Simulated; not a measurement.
# O_i (6-fold void) (−2) in a 96-atom cell of TiO2 (Pbcn), part 2 of 2

Aim: the structure, spin and electronic states of O_i (6-fold void) in TiO2 (Pbcn) with charge −2. The model is a cell of 96 host atoms with 1 O put in.

Plane-wave PAW DFT, r2SCAN and PBEsol; relaxation and single points of a defect supercell at fixed charge in a uniform background.

So far: The structure; Geometry, r2SCAN.

**3. Single point**

Level of this step: plane-wave PAW DFT, r2SCAN; single point of a charged defect supercell on the structure relaxed with r2SCAN; PAW set soft_1.

The relaxed structure is kept and the sampling changed to a 2×2×2 shifted mesh. This run also reports how far each state near the gap is spread, and the spin density at the nuclei.

The sampling is now a 2×2×2 shifted mesh.

Contents of qm2_M2.point/input.yaml:

```yaml
crystal:
  checkpoint: "../qm2_M2.relax.run"
  host: checkpoint
total_charge: -2
basis:
  ecutwfc: 500
  xc_grid: 2
hamiltonian:
  xc: r2scan
  pseudopotentials: { kind: paw, paw: { folder: soft_1 } }
kpoints:
  mp_grid: { grid: [2, 2, 2], shift: [0.5, 0.5, 0.5] }
magnetization:
  spin_polarized: true
  initial_magnetization: 2
  spin_locking: { lock_magnetization: hard }
scf:
  occupations: { method: fermi_dirac, width: 0.01 }
  max_iter: 60
output:
  forces: true
  eigenvalues: true
  charged_corrections:
    epsilon: [8.12, 6.56, 7.66]
    static_epsilon: [96.87, 32.6, 88.34]
    defect_position: [0.0, 0.308589, 0.375]
  eigenstates: { localisation: true }
  populations: true
  efg: {}
  band_densities: [{ bands: [v1, v1] }, { bands: [c1, c1] }]
  write_density: true
  write_potential: true
  volumetric_format: npy
checkpoint:
  read: "../qm2_M2.relax.run"
  write: "../qm2_M2.point.run"
  compress: false
  write_wavefunctions: false
  write_every: 100000
```

On the command line:

```console
$ dft run input.yaml --threads 32 --pin off --max-ram 56524MiB --backend cuda --events-out ev --progress --plain --runs-dir out --max-vram 78GiB
```

Numbers of over 12 decimals in the logs are rounded to 6 here.

Output:

```text
[...]
crystal.checkpoint: the structure is that of <dir>, a `relax` run, at its step 24: its result, under r2scan at a charge of -2 e; 97 atoms read, 0 with a starting moment; crystal.structure_sha256 for this input is
[...]
Crystal: 97 atoms, lattice volume = 981.528 Å³
Basis set: ecut = 500 eV, 24899 PW (Γ), exchange–correlation on 144×162×144 points (8 copies of the dense FFT grid, shifted against one another)
Bands: 486, of which v1, the nominal top of the filled ones, is band 388 counted from 1 (387 counted from 0)
Symmetry: 1 space group operations
[...]
k-points: 4 of 8 (time reversal used)
[...]
Stability of the state it starts from, as read at its close in the collinear treatment: not read, because the mixer in use, unlike msr1, does not test its closes by its own steps (another_mixer); its run was given moments
Starting moments: Σ|m| = 2 μB on 97 of 97 sites; this step starts from the density that it was given
[...]
iter 1 solved again at ethr=2.62e-7 eV; its pass at ethr=3.10e-3 eV (dr2=2.03e-3 eV) is discarded
SCF iter   1: F=—  HF=-117222.416844 eV  |F-HF|=—  |Δ(HF+E_count)|=         —  Δρ=3.38e-4 (↑3.38e-4 ↓7.04e-5)  dr2=1.44e-3  dr2_τ=2.45e-5  dr2_m=2.59e-4  M=2.000 μB ∫|m|=2.248 μB  β_m=1.20  ethr=2.62e-7  ⟨swp⟩=4.0  Hψ=23198  notcnv=0
[...]
SCF 1 converged in 10 iterations: F = -117222.424045 eV  dr2 = 5.41e-8
[...]
SCF converged after 10 iterations
[...]
--- Löwdin populations: 97 sites ---
  site symbol       q [e]    m [muB]
     0     Ti     10.5314     0.0214
     1     Ti     10.5481     0.0575
  [... 1 atom left out ...]
     3     Ti     10.5564     0.0565
  [... 1 atom left out ...]
     5      O      6.7321     0.0001
  [... 1 atom left out ...]
     7      O      6.6665     0.0714
  [... 3 atoms left out ...]
    11      O      6.7094    -0.0030
  [... 36 atoms left out ...]
    48     Ti     10.6040     0.3396
  [... 5 atoms left out ...]
    54      O      6.6938     0.0025
  [... 9 atoms left out ...]
    64      O      6.7129    -0.0188
  [... 31 atoms left out ...]
    96      O      6.5379     0.5425
  spilling = 0.003278 (of n_electrons = 776.000000)
--- Band densities, each state counted as filled ---
  window                                       electrons  max residual (eV)  cut levels
  bands: [v1, v1]                    1.000000 + 1.000000             1.1e-4           0
  bands: [c1, c1]                    1.000000 + 1.000000             5.4e-5           0
```

Elapsed: 14 s, on 1 × NVIDIA GB200 with 32 threads of Arm Neoverse V2, shared host; peak memory 3.8 GiB; 3.1 min of CPU time.

Under r2SCAN at a 2×2×2 shifted mesh the largest force component on this structure is 0.04 eV/Å.

States next to the filling edge at the first k-point, on the run's own zero (eigenstates.tsv). The participation number counts the atoms that a state is spread over, of 97; bands count from 0.

```
spin  band  energy (eV)  occupation  participation  largest share on  share
down   381        8.485        1.00           44.6               O33   0.06
down   382        8.516        1.00           44.3               O19   0.05
down   383        8.537        1.00           36.4               O60   0.08
down   384        8.559        1.00           38.3               O55   0.07
down   385        8.696        1.00           24.0               O55   0.11
down   386        8.927        1.00           10.1                O8   0.23
down   387       11.218        0.00            5.5               O97   0.34
down   388       11.857        0.00           26.4              Ti86   0.09
down   389       11.869        0.00           30.9              Ti26   0.07
down   390       11.895        0.00           37.2              Ti61   0.06
down   391       11.908        0.00           37.6              Ti87   0.05
  up   383        8.505        1.00           43.8               O19   0.07
  up   384        8.520        1.00           32.3               O54   0.11
  up   385        8.614        1.00           39.2               O58   0.07
  up   386        8.737        1.00           18.2               O55   0.13
  up   387        9.514        1.00            5.3               O97   0.30
  up   388       11.626        1.00           10.6              Ti49   0.26
  up   389       11.836        0.00           32.1              Ti86   0.07
  up   390       11.847        0.00           37.6              Ti75   0.06
  up   391       11.871        0.00           37.8              Ti87   0.06
  up   392       11.890        0.00           34.9              Ti52   0.06
  up   393       11.915        0.00           36.0              Ti39   0.05
```

Under r2SCAN at the first k-point of a 2×2×2 shifted mesh, the highest filled state is spin up, spread over 11 of 97 atoms, and the lowest empty one, 0.41 eV below it, is spin down, spread over 5 of 97 atoms.

The largest moments in the atoms' spheres: O97 0.48, O57 0.34, Ti49 0.24, Ti51 0.10, O8 0.07, Ti14 0.06 μB.

Isotropic hyperfine couplings from the contact spin densities (Fermi contact term with core polarisation, no dipolar part), the largest:

```
atom  isotope  distance from the centre (Å)  contact spin density (e/Å³)  A (MHz)
 O97      17O                          1.05                        0.675    -30.3
 O57      17O                          2.61                        0.471    -21.2
Ti49     47Ti                          2.13                       -0.464      8.7
  O8      17O                          2.31                        0.165     -7.4
 O58      17O                          4.89                        0.110     -4.9
 Ti4     47Ti                          2.33                       -0.216      4.0
Ti51     47Ti                          3.81                       -0.212      4.0
 Ti2     47Ti                          2.53                      -0.0933      1.7
 O65      17O                          2.08                      -0.0359      1.6
Ti14     47Ti                          2.70                      -0.0845      1.6
```

**4. Single point, PBEsol**

PBEsol on the same structure is run to see how far the result rests on the functional, though not on the errors that semilocal functionals share; the sampling changes too, to one point at (¼, ¼, ¼), so differences hold both changes. This run also reports how far each state near the gap is spread, and the spin density at the nuclei.

The sampling is now one point at (¼, ¼, ¼).

Contents of qm2_M2.pbesol/input.yaml:

```yaml
crystal:
  checkpoint: "../qm2_M2.relax.run"
  host: checkpoint
total_charge: -2
basis:
  ecutwfc: 420
  xc_grid: 2
hamiltonian:
  xc: pbesol
  pseudopotentials: { kind: paw, paw: { folder: soft_1 }, xc_functional: pbe }
kpoints:
  mp_grid: { grid: [1, 1, 1], shift: [0.25, 0.25, 0.25] }
magnetization:
  spin_polarized: true
  initial_magnetization: 2
  spin_locking: { lock_magnetization: hard }
scf:
  occupations: { method: fermi_dirac, width: 0.01 }
  max_iter: 60
output:
  forces: true
  eigenvalues: true
  charged_corrections:
    epsilon: [8.12, 6.56, 7.66]
    static_epsilon: [96.87, 32.6, 88.34]
    defect_position: [0.0, 0.308589, 0.375]
  eigenstates: { localisation: true }
  populations: true
  efg: {}
checkpoint:
  write: "../qm2_M2.pbesol.run"
  compress: false
  write_wavefunctions: false
  write_every: 100000
```

Output:

```text
[...]
Crystal: 97 atoms, lattice volume = 981.528 Å³
Basis set: ecut = 420 eV, 19195 PW (Γ), exchange–correlation on 128×150×144 points (8 copies of the dense FFT grid, shifted against one another)
Bands: 486, of which v1, the nominal top of the filled ones, is band 388 counted from 1 (387 counted from 0)
Symmetry: 1 space group operations
[...]
k-points: 1
[...]
Starting moments: Σ|m| = 2 μB on 3 of 97 sites
[...]
SCF iter   1: F=—  HF=-115728.918366 eV  |F-HF|=—  |Δ(HF+E_count)|=         —  Δρ=2.81e-2 (↑2.81e-2 ↓2.81e-2)  dr2=2.68e1  dr2_m=3.13e-1  M=2.000 μB ∫|m|=2.091 μB  β_m=0.30  ethr=3.10e-3  ⟨swp⟩=4.0  Hψ=2955  notcnv=0  defer=8
[...]
SCF iter   6: F=—  HF=-115728.070773 eV  |F-HF|=—  |Δ(HF+E_count)|=   4.96e-2  Δρ=1.04e-3 (↑1.04e-3 ↓9.03e-4)  dr2=4.40e-2  dr2_m=5.61e-4  M=2.000 μB ∫|m|=2.158 μB  β_m=0.65  ethr=1.49e-5  ⟨swp⟩=4.0  Hψ=1619  notcnv=0  defer=160
[...]
SCF 1 converged in 15 iterations: F = -115728.084931 eV  dr2 = 5.91e-8
[...]
SCF converged after 15 iterations
[...]
--- Löwdin populations: 97 sites ---
  site symbol       q [e]    m [muB]
     0     Ti     10.6498     0.0327
     1     Ti     10.6659     0.0712
  [... 1 atom left out ...]
     3     Ti     10.6740     0.0706
  [... 1 atom left out ...]
     5      O      6.6729     0.0007
  [... 1 atom left out ...]
     7      O      6.6056     0.0807
  [... 3 atoms left out ...]
    11      O      6.6513    -0.0009
  [... 36 atoms left out ...]
    48     Ti     10.7015     0.2584
  [... 5 atoms left out ...]
    54      O      6.6352     0.0078
  [... 9 atoms left out ...]
    64      O      6.6529    -0.0115
  [... 31 atoms left out ...]
    96      O      6.4995     0.4931
  spilling = 0.003353 (of n_electrons = 776.000000)
```

Run time: 6.2 s. Hardware: 1 × NVIDIA GB200 with 32 threads; peak memory 2.3 GiB.

Under PBEsol at one point at (¼, ¼, ¼) the largest force component on this structure is 0.21 eV/Å, so it isn't at rest in these settings.

Under PBEsol at one point at (¼, ¼, ¼), the highest filled state is spin up, spread over 16 of 97 atoms, and the lowest empty one, 0.71 eV below it, is spin down, spread over 5 of 97 atoms.

The largest moments in the atoms' spheres: O97 0.43, O57 0.32, Ti49 0.18, Ti51 0.08, O8 0.07, Ti14 0.06 μB.

Isotropic hyperfine couplings from the contact spin densities (Fermi contact term with core polarisation, no dipolar part), the largest:

```
atom  isotope  distance from the centre (Å)  contact spin density (e/Å³)  A (MHz)
 O97      17O                          1.05                        0.262    -11.8
 O57      17O                          2.61                        0.171     -7.7
Ti49     47Ti                          2.13                       -0.308      5.8
  O8      17O                          2.31                       0.0974     -4.4
 O58      17O                          4.89                       0.0970     -4.4
```

From the caveats of place-levels on the r2SCAN run of this state at a 2×2×2 shifted mesh, each cut to its opening words:

- charge −2 (2 μB): it parts from the run at its places by a charge that spreads by about 1.7 Å along one vector (1.6 Å or more is wide), by the spins about the atoms, where the [...]
- charge −2 (2 μB): its displacements don't fall off away from the defect: farther atoms stand 0.035 Å off the host's places
- charge −2 (2 μB): its moments are held at its close (magnetization.spin_locking), by a field of 0.210 eV a Bohr magneton, and its energy and levels are of the state that this [...]
- charge −2 (2 μB): flagged: stability check not made

**5. Outcome**

```json
{
  "charge": "−2",
  "total moment": "2.00 μB, locked in the input",
  "energy over the lowest state of this charge, uncorrected": "1.45 eV",
  "energy gained in the first finished relaxation of this state as set up": "6.38 eV, from the start as set up",
  "largest displacement from the places given at the start (r2SCAN)": "1.05 Å",
  "neighbours of O97 (r2SCAN)": "O 1.92, Ti 2.02, Ti 2.04, Ti 2.15, O 2.20, O 2.31 Å",
  "correction by place-levels, image charge and alignment (r2SCAN)": "-0.26 eV",
  "highest filled state at the first k-point (r2SCAN, 2×2×2 shifted mesh)": "spin up, spread over 11 of 97 atoms",
  "lowest empty state at the first k-point (r2SCAN, 2×2×2 shifted mesh)": "0.41 eV below it, spin down, spread over 5 of 97 atoms",
  "largest moment in an atom's sphere (r2SCAN, 2×2×2 shifted mesh)": "0.48 μB on O97",
  "largest contact hyperfine coupling (r2SCAN, 2×2×2 shifted mesh)": "-30 MHz (17O, O97)",
  "highest filled state at the first k-point (PBEsol, one point at (¼, ¼, ¼))": "spin up, spread over 16 of 97 atoms",
  "lowest empty state at the first k-point (PBEsol, one point at (¼, ¼, ¼))": "0.71 eV below it, spin down, spread over 5 of 97 atoms",
  "largest moment in an atom's sphere (PBEsol, one point at (¼, ¼, ¼))": "0.43 μB on O97"
}
```

In words: At charge −2 the cell relaxes by 6.38 eV from its start (a figure that depends in part on that start) in its first finished relaxation; after the last one (r2SCAN) atoms stand up to 1.05 Å from the places given at the start; at the first k-point (r2SCAN, 2×2×2 shifted mesh) the highest filled state is spread over 11 of 97 atoms and the lowest empty one lies 0.41 eV below it. place-levels (r2SCAN) holds charge −2 at 0 μB (lowest) and 2 μB (1.41 eV over the lowest), and puts (−1/−2) at 1.56 eV (no change of the lowest state) above the valence top, with a gap of 3.05 eV. Another run of this charge, with another spin or start, lies 1.45 eV lower under r2SCAN at a 2×2×2 shifted mesh, so this is not the ground state. The energy fell by 6.382 eV from the randomly displaced start; against the sites as typed, O97 ends farthest off, by 1.05 Å. O97 ends 1.05 Å from where it was put, so the defect's name tells the start alone. What this leaves open (r2SCAN results): r2SCAN makes the gap too small and tends to spread out bound carriers.

[Logs are printed without paths, hosts, clocks, repeated set-up lines and the standing remarks that a program may print on its own settings, such as how far it seeks lower states.]

[Hosts, paths, dates, database ids (printed as entryN), source tags and the programs' standing remarks are cut or masked in the printed files.]

[A defect's name tells the site on which it was built; relaxed atoms can leave that site.]

[For some hosts the program warned that the k-mesh of the response run may be too coarse for force constants and the static dielectric constant; such warnings are not shown here.]
